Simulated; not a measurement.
**TiS2 (P-3m1): modes against biaxial strain in the (0001) plane, that of a and b**

Aim: how do the optical modes of TiS2 (P-3m1) shift and split under this strain?

Main program and level: unnamed code; DFT PBE+D3(BJ), scalar-relativistic, plane waves, PAW; PAW set soft_1.

The database entry behind the starting cell is an old determination (1949), so it need not match the best structure at ambient conditions.

**1. The starting structure**

It takes space group P-3m1 (No. 164, trigonal). The conventional cell has a = 3.412 Å, b = 3.412 Å, c = 5.695 Å, α = 90.00°, β = 90.00°, γ = 120.00°. Nearest to S lie 3 Ti at 2.43 Å. Ti has 6 S at 2.43 Å nearest. Farther neighbours and most contacts between anions are not listed.

**2. Bringing the structure to rest**

Harmonic phonons are second derivatives at a point where the forces vanish, and they are wanted at zero stress, so atoms and cell are relaxed first.

Input file input.yaml:

```yaml
crystal:
  lattice:
    - [3.412, 0.0, 0.0]
    - [-1.706, 2.9548786777, 0.0]
    - [0.0, 0.0, 5.695]
  atoms:
    - { symbol: S, position: [0.33333333, 0.66666667, 0.25] }
    - { symbol: S, position: [0.66666667, 0.33333333, 0.75] }
    - { symbol: Ti, position: [0.0, 0.0, 0.0] }
kpoints:
  mp_grid: { grid: [15, 15, 8] }
hamiltonian:
  xc: pbe
  dispersion: d3bj
  pseudopotentials: { kind: paw, paw: { folder: soft_1 } }
scf:
  occupations: { method: gaussian, width: 0.1 }
output:
  forces: true
  stress: true
  eigenvalues: true
  write_density: true
  write_potential: true
  elf: true
  volumetric_format: npy
relax:
  adjacent_minimum: "off"
  f_tol: 0.005
  max_steps: 80
  cell: { stress_tol: 0.05 }
```

The run is started by

```sh
> dft run input.yaml --threads 4 --pin off --max-ram 10240MiB --backend cpu --events-out ev --progress --plain --runs-dir out
```

Numbers of over 12 decimals in the logs are rounded to 6 here.

What it wrote:

```text
Engine: dft, x86_64-unknown-linux-gnu
Pseudopotentials: kind: paw
Pseudopotential: S, paw, valence charge 6, recommended cutoff 420 eV (normal), soft_1/S.paw
Pseudopotential: Ti, paw, valence charge 12, recommended cutoff 420 eV (normal), soft_1/Ti.paw
Functional definition: PBE
  parameter kappa = 0.804
  parameter beta = 0.066725
  exchange = pbe_x(kappa = kappa, mu = beta*pi^2/3)
  correlation = pbe_c(beta = beta)
Crystal: 3 atoms, lattice volume = 57.417 Å³
Basis set: ecut = 420 eV, 1123 PW (Γ), exchange–correlation on 48×48×80 points (8 copies of the dense FFT grid, shifted against one another)
Bands: 16, of which v1, the nominal top of the filled ones, is band 12 counted from 1 (11 counted from 0)
Symmetry: 12 space group operations
Space group: P-3m1 (ITA 164), of the structure as read, at distance tolerance 3.9e-5 Å
k-points: 192 of 1800
Non-local potential: S, projectors of the file, l = 0: 2, l = 1: 2, l = 2: 1
Non-local potential: Ti, projectors of the file, l = 0: 3, l = 1: 2, l = 2: 3, l = 3: 1
PAW form: soft (Blöchl's): semilocal exchange-correlation on the pseudo side does not see the compensation charge
PAW one-centre angular grid: S, 110 points (default); XC on 64 Gauss nodes
PAW one-centre angular grid: Ti, 590 points (default); XC on 64 Gauss nodes
Initial density: superposition of atomic densities (chi_scale 0.1, normalization cell, long waves kept (reshape's long-wave potential 0.06 eV rms))
Initial wavefunctions: pseudopotential atomic-orbital guess
Functional: x = pbe(κ = 0.804, μ = 0.219515), c = pbe(β = 0.066725)
SCF iter   1: F=—  HF=-4310.342145 eV  |F-HF|=—  |Δ(HF+E_count)|=         —  Δρ=8.29e-2  dr2=1.23e1  ethr=3.10e-3  ⟨swp⟩=6.0  Hψ=17564  notcnv=0
preconditioner: auto → Kerker (q_TF=auto, 2.359 Å⁻¹)  [metal: Δε(μ)=0.024 eV  Ē_g=6.387 eV  σ=0.100 eV  W_gap=0.13  n_scr=10 (ndim 8)  ℏωp=19.6 eV  f_vac=0.000  D(μ)=1.56/eV (n_scr^D=10)]
SCF iter   2: F=—  HF=-4309.388539 eV  |F-HF|=—  |Δ(HF+E_count)|=   9.54e-1  Δρ=4.27e-2  dr2=4.05e0  ethr=3.10e-3  ⟨swp⟩=2.7  Hψ=5515  notcnv=0
SCF iter   3: F=—  HF=-4308.837952 eV  |F-HF|=—  |Δ(HF+E_count)|=   5.51e-1  Δρ=9.31e-3  dr2=1.75e-1  ethr=3.10e-3  ⟨swp⟩=3.0  Hψ=5308  notcnv=0  defer=1
SCF iter   4: F=—  HF=-4308.815867 eV  |F-HF|=—  |Δ(HF+E_count)|=   2.21e-2  Δρ=3.64e-3  dr2=1.53e-2  ethr=7.30e-4  ⟨swp⟩=2.1  Hψ=5040  notcnv=0
SCF iter   5: F=—  HF=-4308.817965 eV  |F-HF|=—  |Δ(HF+E_count)|=   2.10e-3  Δρ=1.54e-3  dr2=2.05e-3  ethr=6.37e-5  ⟨swp⟩=2.0  Hψ=4991  notcnv=0
SCF iter   6: F=—  HF=-4308.818780 eV  |F-HF|=—  |Δ(HF+E_count)|=   8.15e-4  Δρ=4.53e-4  dr2=1.66e-4  ethr=8.54e-6  ⟨swp⟩=2.0  Hψ=4262  notcnv=0
SCF iter   7: F=—  HF=-4308.818847 eV  |F-HF|=—  |Δ(HF+E_count)|=   6.65e-5  Δρ=9.55e-5  dr2=7.84e-6  ethr=6.93e-7  ⟨swp⟩=2.5  Hψ=4922  notcnv=0
SCF iter   8: F=—  HF=-4308.818872 eV  |F-HF|=—  |Δ(HF+E_count)|=   2.49e-5  Δρ=2.24e-5  dr2=3.68e-7  ethr=3.27e-8  ⟨swp⟩=2.2  Hψ=4574  notcnv=0
SCF iter   9: F=-4308.818872 eV  HF=-4308.818872 eV  |F-HF|=2.50e-8  |Δ(HF+E_count)|=   4.64e-7  Δρ=8.31e-6  dr2=5.93e-8  ethr=4.17e-10  ⟨swp⟩=12.1  Hψ=24242  notcnv=0
SCF 1 converged in 9 iterations: F = -4308.818872 eV  dr2 = 5.93e-8
  greatest PAW one-centre occupation: 0.999 electrons in one spin orbital (limit 2), on the Ti atom at site 2 (counted from 0), in its partial waves of l = 0
relax step   1: F+E_penalty+E_count = -4308.81887233 eV  Δ(F+E_penalty+E_count) = +0.000e0 eV  max|allowed force component| = 1.301e-1 eV/Å  Δτ_max = 0.0000 Å  P = -2.914 GPa  Ω = 57.417 Å³  (9 SCF iters, dr2 threshold 1.00e-7 eV, accepted)
Crystal: 3 atoms, lattice volume = 53.110 Å³
Basis set: ecut = 420 eV, 1051 PW (Γ), exchange–correlation on 48×48×80 points (8 copies of the dense FFT grid, shifted against one another)
Initial density: handed on by an earlier stage of this run
Initial wavefunctions: those handed on with the density
iter 1 solved again at ethr=1.13e-3 eV; its pass at ethr=3.10e-3 eV (dr2=2.70e-1 eV) is discarded
SCF iter   1: F=—  HF=-4308.874175 eV  |F-HF|=—  |Δ(HF+E_count)|=         —  Δρ=1.28e-2  dr2=2.72e-1  ethr=1.13e-3  ⟨swp⟩=1.0  Hψ=21607  notcnv=0
preconditioner: auto → Kerker (q_TF=auto, 2.390 Å⁻¹)  [metal: Δε(μ)=0.031 eV  Ē_g=7.090 eV  σ=0.100 eV  W_gap=0.18  n_scr=10 (ndim 8)  ℏωp=20.4 eV  f_vac=0.000  D(μ)=0.58/eV (n_scr^D=2)]
SCF iter   2: F=—  HF=-4308.849787 eV  |F-HF|=—  |Δ(HF+E_count)|=   2.44e-2  Δρ=6.60e-3  dr2=9.06e-2  ethr=1.13e-3  ⟨swp⟩=2.0  Hψ=3810  notcnv=0
SCF iter   3: F=—  HF=-4308.836782 eV  |F-HF|=—  |Δ(HF+E_count)|=   1.30e-2  Δρ=1.25e-3  dr2=2.15e-3  ethr=3.78e-4  ⟨swp⟩=2.3  Hψ=3874  notcnv=0
SCF iter   4: F=—  HF=-4308.836878 eV  |F-HF|=—  |Δ(HF+E_count)|=   9.61e-5  Δρ=4.43e-4  dr2=1.81e-4  ethr=8.97e-6  ⟨swp⟩=2.4  Hψ=4406  notcnv=0
SCF iter   5: F=—  HF=-4308.836911 eV  |F-HF|=—  |Δ(HF+E_count)|=   3.26e-5  Δρ=1.10e-4  dr2=1.31e-5  ethr=7.52e-7  ⟨swp⟩=2.1  Hψ=4432  notcnv=0
SCF iter   6: F=—  HF=-4308.836920 eV  |F-HF|=—  |Δ(HF+E_count)|=   8.87e-6  Δρ=2.90e-5  dr2=7.50e-7  ethr=5.47e-8  ⟨swp⟩=2.0  Hψ=4483  notcnv=0
SCF iter   7: F=-4308.836921 eV  HF=-4308.836921 eV  |F-HF|=7.69e-8  |Δ(HF+E_count)|=   7.49e-7  Δρ=9.53e-6  dr2=6.58e-8  ethr=1.25e-9  ⟨swp⟩=12.5  Hψ=24809  notcnv=0
SCF 2 converged in 7 iterations: F = -4308.836921 eV  dr2 = 6.58e-8
relax step   2: F+E_penalty+E_count = -4308.83692074 eV  Δ(F+E_penalty+E_count) = -1.805e-2 eV  max|allowed force component| = 2.388e-1 eV/Å  Δτ_max = 0.0778 Å  P = -0.129 GPa  Ω = 53.110 Å³  energy of the carried Pulay correction = +7.929e-4 eV  (7 SCF iters, dr2 threshold 3.00e-7 eV, accepted)
Crystal: 3 atoms, lattice volume = 54.263 Å³
Basis set: ecut = 420 eV, 1099 PW (Γ), exchange–correlation on 48×48×80 points (8 copies of the dense FFT grid, shifted against one another)
iter 1 solved again at ethr=9.13e-5 eV; its pass at ethr=3.10e-3 eV (dr2=2.19e-2 eV) is discarded
SCF iter   1: F=—  HF=-4308.847245 eV  |F-HF|=—  |Δ(HF+E_count)|=         —  Δρ=3.68e-3  dr2=2.12e-2  ethr=9.13e-5  ⟨swp⟩=1.1  Hψ=22036  notcnv=0
preconditioner: auto → Kerker (q_TF=auto, 2.381 Å⁻¹)  [metal: Δε(μ)=0.043 eV  Ē_g=7.208 eV  σ=0.100 eV  W_gap=0.23  n_scr=10 (ndim 8)  ℏωp=20.2 eV  f_vac=0.004  D(μ)=0.40/eV (n_scr^D=2)]
SCF iter   2: F=—  HF=-4308.845192 eV  |F-HF|=—  |Δ(HF+E_count)|=   2.05e-3  Δρ=1.89e-3  dr2=6.88e-3  ethr=8.84e-5  ⟨swp⟩=1.0  Hψ=3072  notcnv=0
SCF iter   3: F=—  HF=-4308.844154 eV  |F-HF|=—  |Δ(HF+E_count)|=   1.04e-3  Δρ=4.03e-4  dr2=2.19e-4  ethr=2.87e-5  ⟨swp⟩=2.3  Hψ=3964  notcnv=0
SCF iter   4: F=—  HF=-4308.844143 eV  |F-HF|=—  |Δ(HF+E_count)|=   1.13e-5  Δρ=1.28e-4  dr2=2.07e-5  ethr=9.11e-7  ⟨swp⟩=2.3  Hψ=4342  notcnv=0
SCF iter   5: F=—  HF=-4308.844151 eV  |F-HF|=—  |Δ(HF+E_count)|=   7.85e-6  Δρ=3.26e-5  dr2=9.28e-7  ethr=8.63e-8  ⟨swp⟩=2.0  Hψ=4416  notcnv=0
SCF iter   6: F=-4308.844152 eV  HF=-4308.844152 eV  |F-HF|=7.95e-8  |Δ(HF+E_count)|=   8.03e-7  Δρ=1.02e-5  dr2=8.26e-8  ethr=1.25e-9  ⟨swp⟩=12.8  Hψ=25499  notcnv=0
SCF 3 converged in 6 iterations: F = -4308.844152 eV  dr2 = 8.26e-8
relax step   3: F+E_penalty+E_count = -4308.84415162 eV  Δ(F+E_penalty+E_count) = -7.231e-3 eV  max|allowed force component| = 4.337e-2 eV/Å  Δτ_max = 0.0392 Å  P = +0.158 GPa  Ω = 54.263 Å³  energy of the carried Pulay correction = +5.746e-4 eV  (6 SCF iters, dr2 threshold 3.00e-7 eV, accepted)
[...]
relax step   4: F+E_penalty+E_count = -4308.84478563 eV  Δ(F+E_penalty+E_count) = -6.340e-4 eV  max|allowed force component| = 2.705e-3 eV/Å  Δτ_max = 0.0097 Å  P = -0.033 GPa  Ω = 54.036 Å³  energy of the carried Pulay correction = +6.173e-4 eV  (6 SCF iters, dr2 threshold 1.70e-7 eV, accepted)
[...]
relax step   5: F+E_penalty+E_count = -4308.84480393 eV  Δ(F+E_penalty+E_count) = -1.830e-5 eV  max|allowed force component| = 2.841e-4 eV/Å  Δτ_max = 0.0010 Å  P = +0.001 GPa  Ω = 53.986 Å³  energy of the carried Pulay correction = +6.267e-4 eV  (6 SCF iters, dr2 threshold 1.29e-8 eV, accepted)
Initial wavefunctions: pseudopotential atomic-orbital guess (no wavefunctions were taken with the density)
iter 1 solved again at ethr=9.17e-7 eV; its pass at ethr=3.10e-3 eV (dr2=2.20e-4 eV) is discarded
SCF iter   1: F=—  HF=-4308.844124 eV  |F-HF|=—  |Δ(HF+E_count)|=         —  Δρ=6.42e-5  dr2=2.89e-7  ethr=9.17e-7  ⟨swp⟩=3.8  Hψ=26339  notcnv=0
eigensolver tolerance schedule: the retry pair's looser diagonalisation over-reported the residual by 760.81 of it (diagonalisation noise at 0.29 of the residual, at the tolerance the schedule requests for it); recorded, not acted on — ethr = c·dr2/N_el stays at c = 1.0e-1
preconditioner: auto → Kerker (q_TF=auto, 2.383 Å⁻¹)  [metal: Δε(μ)=0.040 eV  Ē_g=7.173 eV  σ=0.100 eV  W_gap=0.22  n_scr=10 (ndim 8)  ℏωp=20.2 eV  f_vac=0.003  D(μ)=0.41/eV (n_scr^D=2)]
SCF iter   2: F=—  HF=-4308.844095 eV  |F-HF|=—  |Δ(HF+E_count)|=   2.99e-5  Δρ=3.51e-5  dr2=1.10e-7  ethr=1.20e-9  ⟨swp⟩=2.8  Hψ=5753  notcnv=0
SCF iter   3: F=—  HF=-4308.844095 eV  |F-HF|=—  |Δ(HF+E_count)|=   3.54e-7  Δρ=3.38e-6  dr2=1.79e-9  ethr=4.60e-10  ⟨swp⟩=2.0  Hψ=4958  notcnv=0
SCF iter   4: F=—  HF=-4308.844095 eV  |F-HF|=—  |Δ(HF+E_count)|=   2.85e-9  Δρ=9.66e-7  dr2=5.61e-10  ethr=7.47e-12  ⟨swp⟩=2.2  Hψ=5237  notcnv=0
SCF iter   5: F=—  HF=-4308.844095 eV  |F-HF|=—  |Δ(HF+E_count)|=  7.09e-11  Δρ=2.77e-7  dr2=5.24e-11  ethr=2.34e-12  ⟨swp⟩=2.0  Hψ=4328  notcnv=0
SCF iter   6: F=-4308.844095 eV  HF=-4308.844095 eV  |F-HF|=1.82e-12  |Δ(HF+E_count)|=    0.00e0  Δρ=4.70e-8  dr2=2.01e-12  ethr=1.00e-12  ⟨swp⟩=6.5  Hψ=13666  notcnv=0
SCF 6 converged in 6 iterations: F = -4308.844095 eV  dr2 = 2.01e-12
relax step   6: F+E_penalty+E_count = -4308.84409490 eV  Δ(F+E_penalty+E_count) = +7.090e-4 eV  max|allowed force component| = 3.152e-5 eV/Å  Δτ_max = 0.0000 Å  P = +0.009 GPa  Ω = 53.986 Å³  stress off target by 9.75e-3 GPa  SCF on the basis re-selected at this cell (its energy is not comparable with the rows above)  (6 SCF iters)
basis re-selected at this cell: Δ(F+E_penalty+E_count) = +7.090e-4 eV, ΔP = +0.008 GPa vs the last step (what re-selecting the basis moved, of the pressure what is left beyond the Pulay correction that the steps carried, after the strain that the cell walked since its last selection, with what the two solves' SCF thresholds leave and, on support functions, any second-order correction that the steps lacked; it is no m [...]
SCF converged after 6 iterations
Free energy (F): -4308.844095 eV
Harris-Foulkes:  -4308.844095 eV  (|F-HF|=1.82e-12)
Internal energy: -4308.842033 eV  (E = F + TS)
E sigma→0 (E₀):  -4308.843064 eV
Entropy (-TS):   -0.002062 eV (-0.687 meV/atom)
Fermi energy:    8.640819 eV
--- Per-component energies (eV) ---
  E_band       = -195.435658
  E_kinetic    = 491.793470
  E_local      = -1542.584801  (includes V_loc(G=0)·N_el)
  E_nonlocal   = 128.243649
  E_hartree    = 615.126329
  E_xc         = -294.962321
  E_vxc        = -312.217706  (∫ρ·V_xc dr)
  E_paw        = -2257.972117  (= ΣΔE_a)
  E_vpaw       = -190.922853  (= ΣTr[D̂ρ^β])
  E_aug_tail   = -0.000072  (compensation charges beyond the density's cutoff)
  E_ewald      = -1447.256359
  E_disp       = -1.229810  (pairwise vdW)
  E_smearing   = -0.002062  (= −TS)
  E_closure    = 0.000000  (closes the sum)
  Σ components = -4308.844095   (vs F -4308.844095, Δ=0.00e0)
--- Forces (eV/Å), atoms counted from 1 ---
  atom   1  S      0.00000000    -0.00000000    -0.00003152
  atom   2  S     -0.00000000     0.00000000     0.00003152
  atom   3  Ti     0.00000000     0.00000000     0.00000000
  max |Σ_I F_I| component: 4.63e-18 eV/Å
--- Stress (GPa, compression-positive) ---
        0.009749       0.000000      -0.000000
        0.000000       0.009749       0.000000
       -0.000000       0.000000       0.008843
  P = ⅓ Tr σ = 0.0094 GPa (0.094 kbar)
--- Band table (eV; the first three rows and the last of 192) ---
  k-point 0: bands = [... 8 lower, 5.8578, 8.8078, 8.8078, 8.8163, 9.1882, 9.1882, 9.5278, 12.1178]
  k-point 1: bands = [... 8 lower, 5.8671, 8.3256, 8.7671, 8.7671, 9.1852, 9.1852, 9.7940, 12.1809]
  k-point 2: bands = [... 8 lower, 5.8901, 7.4573, 8.6733, 8.6733, 9.1762, 9.1762, 10.0646, 12.3329]
  k-point 191: bands = [... 8 lower, 4.7811, 5.3589, 6.4137, 6.4137, 9.9488, 10.1466, 10.1466, 12.5241]
--- Relaxed structure (5 steps of the walk, 5 accepted, 1 SCFs on fresh bases) ---
  F+E_penalty+E_count = -4308.84409490 eV   max|allowed force component| = 3.152e-5 eV/Å   (the final SCF, on the basis selected at the relaxed cell)
  cell:  # Å, volume = 53.9860 Å³
    - [3.360386, 0, -1.7342862951976704e-17]
    - [-1.680193, 2.910180, 8.67143147598836e-18]
    - [-2.894712910659915e-17, 0, 5.520416]
  atoms:
    - { symbol: S, position: [0.333333, 0.666667, 0.258667] }
    - { symbol: S, position: [0.666667, 0.333333, 0.741333] }
    - { symbol: Ti, position: [0, 0, 0.0] }
```

Elapsed: 56 s, on 4 threads of Intel Xeon at 2.50GHz (Skylake/Cascade Lake), shared host; peak memory 0.52 GiB.

Relaxation path:

| step | energy less that of the first step (eV) | largest force component (eV/Å) | pressure (GPa) | volume (Å³) |
| --- | --- | --- | --- | --- |
| 1 | 0.0000 | 0.1301 | -2.91 | 57.42 |
| 2 | -0.0180 | 0.2388 | -0.13 | 53.11 |
| 3 | -0.0253 | 0.0434 | 0.16 | 54.26 |
| 4 | -0.0259 | 0.0027 | -0.03 | 54.04 |
| 5 | -0.0259 | 0.0003 | 0.00 | 53.99 |
| 6* | -0.0252 | 0.0000 | 0.01 | 53.99 |

Relaxation steps marked * repeat the geometry before them on a plane-wave basis chosen anew for their cell, so energy and pressure can jump there.

Forces are held to the 12 operations that the run works with; a distortion that breaks them can't arise in this run.

| conventional cell, symmetrised | before | after | change |
| --- | --- | --- | --- |
| a (Å) | 3.412 | 3.360 | -1.5 % |
| b (Å) | 3.412 | 3.360 | -1.5 % |
| c (Å) | 5.695 | 5.520 | -3.1 % |
| volume (Å³/atom) | 19.14 | 18.00 | -6.0 % |

The atoms that moved most (Å, as changes of fractional coordinates times the final cell):

| atom | dx | dy | dz | length |
| --- | --- | --- | --- | --- |
| S1 | 0.000 | 0.000 | 0.048 | 0.048 |
| S2 | 0.000 | 0.000 | -0.048 | 0.048 |

Final coordinates:

```xyz
3
Lattice="3.3604 0.0000 0.0000 -1.6802 2.9102 0.0000 0.0000 0.0000 5.5204" Properties=species:S:1:pos:R:3 pbc="T T T"
S     0.0000    1.9401    1.4280
S     1.6802    0.9701    4.0925
Ti    0.0000    0.0000    0.0000
```

This step gave:

* pressure: 0.009447 GPa
* volume per atom: 18.00 Å³
* gap on the k-mesh: 0 eV

Valence density in the ac plane at fractional y = 0.333, with atoms of S within 0.2 Å of it. It is the smooth field of the valence electrons, not physical close to the nuclei.

Ten even steps from '0' (0.0 e/Å³) to '9' (1.1 e/Å³), each cell a mean:
```
12222111222222221
21111122345554432
21111124578888653
21111235899889974
31101236996347985
21001136995227985
21000125898668974
10000013589999752
00000011346765421
00000000123332210
00000000001111000
00000000000000000
00111000000000000
11222110000000000
22333211000000001
23444321000000011
34554321100000012
23454321100000011
23443321000000011
22333211000000001
12333211000000001
12332211111111111
```
Columns run along a (3.4 Å), rows up along c (5.5 Å). Atoms in or near the plane, at fractional coordinates: S at (0.67, 0.74).

ELF in the ac plane at fractional y = 0.333, with atoms of S within 0.2 Å of it. It is the smooth field of the valence electrons, not physical close to the nuclei.

Ten even steps from '_' (0.01) to '@' (0.91), each cell a mean:
```
..__..______..::==****####**++==::
::..______..::++##%%%%%%%%%%##**==
==::____..::++##%%%%%%##%%%%%%%%##
##==....::++##@@@@%%++--==**%%@@%%
%%++::..--**%%@@%%**..____::##@@@@
%%++::..--**%%@@%%++______::##@@@@
##==....::++%%@@@@##==::::++%%@@@@
**--____..==##@@@@@@@@%%%%@@@@@@%%
==..______::++##@@@@@@@@@@@@@@%%##
..__________::==**%%@@@@@@@@%%**--
______________..::==******++==::..
..::------::..______........______
--++******==--..________________..
**##%%%%%%##++--..____________..==
##%%@@@@%%%%**==::..________..--++
%%%%@@@@@@%%##++--..________..==**
%%%%@@@@@@%%##++--..________::==**
##%%%%%%%%####++--..________::==**
++++****++++++==::..______....::==
::--------::::::................::
......::..........................
__........____..::----====--::....
```
Columns run along a (3.4 Å), rows up along c (5.5 Å). Atoms in or near the plane, at fractional coordinates: S at (0.67, 0.74).

Electrostatic potential energy in the ac plane at fractional y = 0.333, with atoms of S within 0.2 Å of it. With pseudopotentials it is smooth inside the atoms' cores, unlike the true potential.

Ten even steps from '_' (-33 eV) to '@' (13 eV), each cell a mean:
```
####******##%%%%%%%%%%%%%%%%%%%%%%
%%########%%%%%%%%%%########%%%%%%
%%%%%%%%%%%%%%%%##++--::--==**##%%
%%%%%%%%%%%%%%##++..________::**%%
%%@@@@@@@@@@%%**::____....____--##
%%@@@@@@@@@@%%**::____::::____--##
@@@@@@@@@@@@%%##--____________==##
@@@@@@@@@@@@@@%%**--..____..==##%%
@@@@@@@@@@@@@@@@%%##**++++**##%%@@
@@@@@@@@@@@@@@@@@@@@%%%%%%%%@@@@@@
@@@@@@@@@@@@@@@@@@@@@@@@@@@@@@@@@@
@@@@@@@@@@@@@@@@@@@@@@@@@@@@@@@@@@
@@@@@@@@@@@@@@@@@@@@@@@@@@@@@@@@@@
@@@@@@@@@@@@@@@@@@@@@@@@@@@@@@@@@@
@@%%%%%%%%%%@@@@@@@@@@@@@@@@@@@@@@
%%%%######%%%%@@@@@@@@@@@@@@@@@@@@
%%%%######%%%%@@@@@@@@@@@@@@@@@@@@
%%%%####%%%%%%@@@@@@@@@@@@@@@@@@@@
%%%%%%##%%%%%%@@@@@@@@@@@@@@@@@@%%
%%########%%%%%%@@@@@@@@@@@@@@@@%%
####******##%%%%@@@@@@@@@@@@@@%%%%
##********##%%%%%%@@@@@@@@@@@@%%%%
```
Columns run along a (3.4 Å; values clipped at the 3rd and 97th percentile), rows up along c (5.5 Å). Atoms in or near the plane, at fractional coordinates: S at (0.67, 0.74).

In this step the volume went from 19.14 to 18.00 Å³/atom.

[end of part 1 of 3]

[Logs are printed without paths, hosts, clocks, repeated set-up lines and the standing remarks that a program may print on its own settings, such as how far it seeks lower states.]

[Hosts, paths, dates, database ids (printed as entryN), source tags and the programs' standing remarks are cut or masked in the printed files.]
